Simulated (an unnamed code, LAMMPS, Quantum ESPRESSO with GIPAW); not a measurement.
# Si6B8CaO25: from melt to NMR spectrum, part 2 of 2

LAMMPS, the unnamed code and Quantum ESPRESSO with GIPAW; PBE.

So far. Step 3 (Field gradients): Electrostatic potential energy in the ac plane at fractional y = 0.375, with atoms of Si and B and O within 0.2 Å of it. With pseudopotentials it is smooth inside the atoms' cores, unlike the true potential.

### 6. NMR parameters atom by atom

A spectrum shows classes of sites and no single atoms, so each atom is labelled by its neighbours.

To turn shieldings into shifts, lines fitted to measured solids are used. 29Si: δ = (307.6 − σ) / 1.246, zero at TMS, fitted to 11 measured sites in Al2Si2O5(OH)4, Al2SiO5, BaSiO3, Li2Si2O5, LiAlSi2O6, Mg3Si4O10(OH)2, Na2Si2O5, SiO2 and SrLi2SiO4 and others, with a scatter of 1.4 ppm (standard error over the points kept); 11B: δ = (94.1 − σ) / 0.982, zero at BF3·OEt2, fitted to 4 measured sites in BN, Ca(BH4)2, CaB2Si2O8 and Na2Al2B2O7, with a scatter of 0.19 ppm (standard error over the points kept). Those crystals were relaxed in atoms and cell by the unnamed code on the PAW set used for this model (soft_1). The σ that goes into the lines is σ_iso plus the shape term of a spherical sample, 7.4 ppm here. No line is used for 43Ca: fewer than four measured compounds were at hand. The silicon line rests on four-coordinate oxides alone. NaBH4 (an ordered model of a disordered phase, 8 ppm off the line) was left out of the boron fit. Of the shifts, some of 29Si (fitted from -108.5 to -68 ppm) lie beyond the fitted range, where the error can exceed the scatter.

The shieldings hold no macroscopic shape term. Neighbours count within bond cut-offs, each next neighbour once, also across a shared edge; Qn counts bridges to any network cation, and angles are those at anions between two network cations; modifiers count anions within a fixed reach (Li 2.6, Na and Ca 3.0, Sr 3.2, Ba 3.4, K 3.45 Å to O), and bonds to H stay out of an anion's mean; (×n) marks like atoms. Qn is a tetrahedron with n bridging anions; a number in brackets is a coordination number. C_Q is for 11B, 17O and 43Ca.

| atom | surroundings | further | mean bond (Å) | bridge angle (°) | σ_iso (ppm) | span (ppm) | δ_iso (ppm) | C_Q (MHz) | η_Q |
| --- | --- | --- | --- | --- | --- | --- | --- | --- | --- |
| Si1 | Q4 | next 2 B, 2 Si | 1.630 | 145 | 433.8 | 41.1 | -107.3 | - | - |
| Si2 | Q3 | next 2 B, 1 Si | 1.636 | 146 | 433.9 | 142.5 | -107.3 | - | - |
| Si3 | Q4 | next 2 B, 2 Si | 1.627 | 142 | 433.7 | 31.5 | -107.2 | - | - |
| Si4 | Q4 | next 3 B, 1 Si | 1.627 | 157 | 448.6 | 17.2 | -119.1 | - | - |
| Si5 | Q4 | next 3 B, 1 Si | 1.632 | 140 | 427.0 | 31.5 | -101.8 | - | - |
| Si6 | Q4 | next 3 B, 1 Si | 1.636 | 139 | 427.4 | 43.9 | -102.1 | - | - |
| B7 | B[3] | next 1 B, 2 Si | 1.370 | 137 | 76.1 | 13.7 | 10.8 | 2.25 | 0.13 |
| B8 | B[3] | next 1 B, 2 Si | 1.379 | 136 | 74.0 | 15.8 | 12.9 | 2.53 | 0.20 |
| B9 | B[3] | next 2 B, 1 Si | 1.373 | 148 | 78.4 | 12.3 | 8.4 | 2.31 | 0.15 |
| B10 | B[3] | next 1 B, 2 Si | 1.374 | 144 | 77.2 | 13.2 | 9.6 | 2.41 | 0.06 |
| B11 | B[3] | next 3 Si | 1.376 | 142 | 76.9 | 15.9 | 9.9 | 2.34 | 0.17 |
| B12 | B[3] | next 1 B, 1 Si | 1.382 | 135 | 75.6 | 60.8 | 11.3 | 2.30 | 0.68 |
| B13 | B[3] | next 1 B, 2 Si | 1.372 | 140 | 76.0 | 21.6 | 10.8 | 2.44 | 0.27 |
| B14 | B[3] | next 1 B, 2 Si | 1.376 | 147 | 78.7 | 8.9 | 8.1 | 2.22 | 0.09 |
| Ca15 | Ca[5] | - | 2.488 | - | 1108 | 184 | - | -6.16 | 0.84 |
| O16 | bridging B-O-B | near 1 Ca | 1.409 | 116 | 146.5 | - | - | -5.57 | 0.81 |
| O17 | bridging Si-O-Si | - | 1.629 | 142 | 206.6 | - | - | -6.10 | 0.26 |
| O18 | non-bridging B-O | near 1 Ca | 1.316 | - | 69.9 | - | - | 4.56 | 0.28 |
| O19 | bridging B-O-B | - | 1.365 | 160 | 159.2 | - | - | -7.63 | 0.80 |
| O20 | bridging Si-O-Si | - | 1.646 | 131 | 203.7 | - | - | -5.88 | 0.34 |
| O21 | bridging B-O-Si | near 1 Ca | 1.531 | 135 | 175.6 | - | - | -6.06 | 0.30 |
| O22 | bridging B-O-Si | - | 1.519 | 130 | 171.2 | - | - | -6.09 | 0.74 |
| O23 | bridging B-O-Si | - | 1.504 | 153 | 177.6 | - | - | -6.85 | 0.71 |
| O24 | bridging B-O-Si | - | 1.507 | 134 | 177.8 | - | - | -6.37 | 0.19 |
| O25 | bridging B-O-Si | - | 1.504 | 143 | 167.8 | - | - | -6.68 | 0.40 |
| O26 | bridging Si-O-Si | - | 1.630 | 143 | 205.0 | - | - | -6.08 | 0.22 |
| O27 | bridging B-O-Si | - | 1.492 | 164 | 175.0 | - | - | -7.02 | 0.50 |
| O28 | bridging Si-O-Si | - | 1.622 | 163 | 219.9 | - | - | -6.72 | 0.15 |
| O29 | bridging B-O-Si | - | 1.500 | 139 | 178.2 | - | - | -6.47 | 0.70 |
| O30 | bridging B-O-Si | - | 1.497 | 153 | 167.4 | - | - | -6.23 | 0.46 |
| O31 | bridging B-O-Si | - | 1.503 | 145 | 190.0 | - | - | -6.55 | 0.35 |
| O32 | bridging B-O-B | - | 1.376 | 139 | 153.5 | - | - | -6.96 | 0.38 |
| O33 | bridging B-O-Si | - | 1.499 | 152 | 184.6 | - | - | -6.99 | 0.36 |
| O34 | bridging B-O-Si | near 1 Ca | 1.508 | 144 | 174.4 | - | - | -6.59 | 0.55 |
| O35 | non-bridging Si-O | near 1 Ca | 1.571 | - | 122.5 | - | - | -3.48 | 0.17 |
| O36 | bridging B-O-Si | - | 1.499 | 139 | 182.2 | - | - | -6.47 | 0.45 |
| O37 | bridging B-O-Si | - | 1.510 | 142 | 189.5 | - | - | -6.28 | 0.44 |
| O38 | bridging B-O-B | - | 1.394 | 126 | 133.0 | - | - | -6.05 | 0.44 |
| O39 | bridging B-O-Si | - | 1.505 | 129 | 161.0 | - | - | -5.99 | 0.34 |
| O40 | bridging B-O-Si | - | 1.487 | 165 | 185.6 | - | - | -7.44 | 0.42 |

Gathered by surroundings (P_Q = |C_Q| (1 + η²/3)^½):

| nucleus | surroundings | atoms | scale | mean (ppm) | range (ppm) | mean P_Q (MHz) |
| --- | --- | --- | --- | --- | --- | --- |
| 29Si | Q3 | 1 | δ_iso | -107.3 | - | - |
| 29Si | Q4 | 5 | δ_iso | -107.5 | -119.1 to -101.8 | - |
| 11B | B[3] | 8 | δ_iso | 10.2 | 8.1 to 12.9 | 2.38 |
| 17O | non-bridging B-O | 1 | σ_iso | 69.9 | - | 4.62 |
| 17O | non-bridging Si-O | 1 | σ_iso | 122.5 | - | 3.49 |
| 17O | bridging B-O-B | 4 | σ_iso | 148.1 | 133.0 to 159.2 | 6.98 |
| 17O | bridging B-O-Si | 15 | σ_iso | 177.2 | 161.0 to 190.0 | 6.79 |
| 17O | bridging Si-O-Si | 4 | σ_iso | 208.8 | 203.7 to 219.9 | 6.26 |
| 43Ca | Ca[5] | 1 | σ_iso | 1108 | - | 6.84 |

Simulated spectrum: 29Si MAS at 20 kHz, 23.5 T (198.9 MHz), lines broadened by 4 ppm; rigid lattice, with dipolar and J couplings left out.

δ (ppm), intensity and a bar:
```
     17.3       0.00 
     10.1       0.00 
      3.0       0.00 
     -4.1       0.00 
    -11.3       0.00 
    -18.4       0.00 
    -25.5       0.00 
    -32.7       0.00 
    -39.8       0.00 
    -47.0       0.00 
    -54.1       0.00 
    -61.2       0.00 
    -68.4       0.00 
    -75.5       0.00 
    -82.6       0.00 
    -89.8       0.01 
    -96.9       0.04 #
   -102.3       0.70 #####################
   -104.0       0.52 ################
   -107.0       1.00 ##############################
   -111.2       0.11 ###
   -118.3       0.31 #########
   -118.9       0.34 ##########
   -125.4       0.01 
   -132.6       0.00 
   -139.7       0.00 
   -146.9       0.00 
   -154.0       0.00 
   -161.1       0.00 
   -168.3       0.00 
   -175.4       0.00 
   -182.5       0.00 
   -189.7       0.00 
   -196.8       0.00 
   -203.9       0.00 
   -211.1       0.00 
   -218.2       0.00 
   -225.3       0.00 
   -231.9       0.00
```

Well-separated maxima, weaker and overlapping ones left out (ppm: height): -102.3: 0.70, -107.0: 1.00, -118.9: 0.34. Spinning sidebands lie 101 ppm apart.

Simulated spectrum: 11B fast MAS, 14.1 T (192.6 MHz), central transition to second order, lines broadened by 0.6 ppm; rigid lattice, with dipolar and J couplings and satellite transitions left out.

```
δ (ppm)  intensity
   14.8       0.00
   14.3       0.00
   13.8       0.00
   13.3       0.00
   12.7       0.00
   12.2       0.02
   11.7       0.08
   11.2       0.14
   10.6       0.20
   10.1       0.23
    9.6       0.39
    9.1       0.49
    8.5       0.63
    8.0       0.77
    7.5       0.76
    7.0       0.92
    6.6       1.00
    6.4       0.97
    5.9       0.84
    5.4       0.71
    4.8       0.62
    4.3       0.59
    3.8       0.56
    3.3       0.47
    2.7       0.32
    2.2       0.14
    1.7       0.09
    1.2       0.07
    0.6       0.05
    0.1       0.04
   -0.4       0.02
   -0.9       0.00
   -1.5       0.00
   -2.0       0.00
   -2.5       0.00
   -3.0       0.00
   -3.5       0.00
```

Well-separated maxima, weaker and overlapping ones left out (ppm: height): 6.6: 1.00.

### 7. A bad input

Contents of scf.in:

```
&control
  calculation = 'scf'
  prefix = 'x'
  outdir = './tmp/'
  pseudo_dir = './'
/
&system
  ibrav = 0
  nat = 40
  ntyp = 4
  ecutwfc = 20
  ecutrho = 240
  nbnd = 104
  nosym = .true.
/
&electrons
  conv_thr = 1.0d-09
  mixing_beta = 0.7
  electron_maxstep = 100
/
ATOMIC_SPECIES
  Si 28.085 Si.pbe-n-kjpaw_psl.1.0.0-gipaw.UPF
  B 10.810 B.pbe-n-kjpaw_psl.1.0.0-gipaw.UPF
  Ca 40.078 Ca.pbe-spn-kjpaw_psl.1.0.0-gipaw.UPF
  O 15.999 O.pbe-n-kjpaw_psl.1.0.0-gipaw.UPF
CELL_PARAMETERS angstrom
  7.92029927 0.14469365 -0.45498954
  0.14469365 7.32304541 0.06455351
  -0.45498954 0.06455351 8.64446228
ATOMIC_POSITIONS crystal
  Si 0.32800265 0.14882894 0.11361311
  Si 0.78809964 0.76037143 0.56644249
[... 32 atom lines left out ...]
  O 0.85816514 0.58023240 0.49583635
  O 0.41166353 0.59098110 0.99117903
  O 0.80457728 0.09204070 0.24506188
  O 0.06747837 0.83983752 0.94775328
  O 0.27243408 -0.01885724 0.52035783
  O 0.92612218 0.37472408 0.82320801
K_POINTS crystal
  1
  0.25 0.25 0.25 1
```

Contents of nmr.in:

```
&inputgipaw
  job = 'nmr'
  prefix = 'x'
  tmp_dir = './tmp/'
  restart_mode = 'from_scratch'
  verbosity = 'low'
  q_gipaw = 0.01
  spline_ps = .true.
  conv_threshold = 1.0d-12
  use_nmr_macroscopic_shape = .false.
  pawproj(1) = .true.
  pawproj(2) = .true.
  pawproj(3) = .true.
  pawproj(4) = .true.
/
```

On the command line:

```sh
mpirun -np 4 gipaw.x -in nmr.in > nmr.out
```

The run ends without an error, but the fault (a cutoff far too low) moves σ_iso of O18 by +236.9 ppm. Its numbers are not to be used.

### 8. Beside measured glasses

The compositions differ from the model's, so these are comparisons of like units and no test of the model as a whole.

| nucleus | unit | quantity | model, mean | atoms | measured | in | source |
| --- | --- | --- | --- | --- | --- | --- | --- |
| 11B | B[3] | δ_iso | 10.2 ppm | 8 | 17.4 ppm | 0.124Na2O–0.124CaO–0.501B2O3–0.251SiO2 | “Improved Magnetization Transfers among Quadrupolar Nuclei in Two-Dimensional Homonuclear Correlation NMR Experiments Applied to Inorganic Network Structures” (2020; pmc:7024165) |
| 11B | B[3] | P_Q | 2.38 MHz | 8 | 2.66 MHz | 0.124Na2O–0.124CaO–0.501B2O3–0.251SiO2 | “Improved Magnetization Transfers among Quadrupolar Nuclei in Two-Dimensional Homonuclear Correlation NMR Experiments Applied to Inorganic Network Structures” (2020; pmc:7024165) |

### 9. Summary of results

* non-bridging anions per network cation: 0.14
* share of four-coordinate boron: 0 of 8
* 29Si in Q3: 1 atom, mean δ_iso -107.3 ppm
* 29Si in Q4: 5 atoms, mean δ_iso -107.5 ppm
* 11B, B with 3 neighbours: 8 atoms, mean δ_iso 10.2 ppm, mean P_Q 2.38 MHz
* 17O, non-bridging B-O: 1 atom, mean σ_iso 69.9 ppm, mean P_Q 4.62 MHz
* 17O, non-bridging Si-O: 1 atom, mean σ_iso 122.5 ppm, mean P_Q 3.49 MHz
* 17O, bridging B-O-B: 4 atoms, mean σ_iso 148.1 ppm, mean P_Q 6.98 MHz
* 17O, bridging B-O-Si: 15 atoms, mean σ_iso 177.2 ppm, mean P_Q 6.79 MHz
* 17O, bridging Si-O-Si: 4 atoms, mean σ_iso 208.8 ppm, mean P_Q 6.26 MHz
* 43Ca, Ca with 5 neighbours: 1 atom, mean σ_iso 1108 ppm, mean P_Q 6.84 MHz

What this shows: The 40 atoms fall into 9 classes of surroundings; 29Si covers δ_iso -119.1 to -101.8 ppm over Q3 and Q4. The mean 29Si shift doesn't fall clearly at every step from Q3 to Q4 here (-0.2 ppm per bridge), as the usual order would have it; the next neighbours differ from site to site, which moves the shift too. Non-bridging oxygens have smaller couplings than bridging ones (mean P_Q 4.1 against 6.7 MHz), as their bonds to the modifiers are more ionic. Over the 5 sites of class Q4, δ_iso falls with the mean bridging angle, by 0.96 ppm for each degree (correlation -0.98; few points, so a rough guide). Over the 8 sites of class B[3], δ_iso falls with the mean bridging angle, by 0.30 ppm for each degree (correlation -0.91; few points, so a rough guide). The cell shrank by 8.3 % in volume. The model's mean 11B shift in B[3] lies 7.2 ppm from the measured value. The shares of structural units belong to this one small cell, cooled at 10 K/ps, and are not those of a real glass; strain and the lack of motion tend to raise C_Q of tetrahedral and modifier sites. In tests on four oxide crystals this set-up gave field gradients 4 to 9 % above those of a second PAW code at oxygen, and 6 % below at Al in corundum. Semilocal functionals place the empty d states of Ca too low, which deshields neighbouring O and F too much. The response used a single k-point, (¼, ¼, ¼). In tests on three oxide cells of about 25 atoms that left errors of 1 to 3.5 ppm on Si and Al, under 1 ppm on B, Li and H and 5 to 12 ppm on O (r.m.s., against a shifted 2×2×2 mesh); other nuclei were not tested. Spans missed by up to 10 ppm on Si and Al and by tens of ppm on O, so none are given for anions.

[Logs are printed without paths, hosts, clocks, repeated set-up lines and the standing remarks that a program may print on its own settings, such as how far it seeks lower states.]

[Hosts, paths, dates, database ids (printed as entryN), source tags and the programs' standing remarks are cut or masked in the printed files.]

[Where a shifted k mesh is named, it is that of the shielding runs; field gradients and relaxations by the unnamed code can have run on the unshifted mesh.]

[This study's Quantum ESPRESSO runs used a patched development version (8.0dev).]
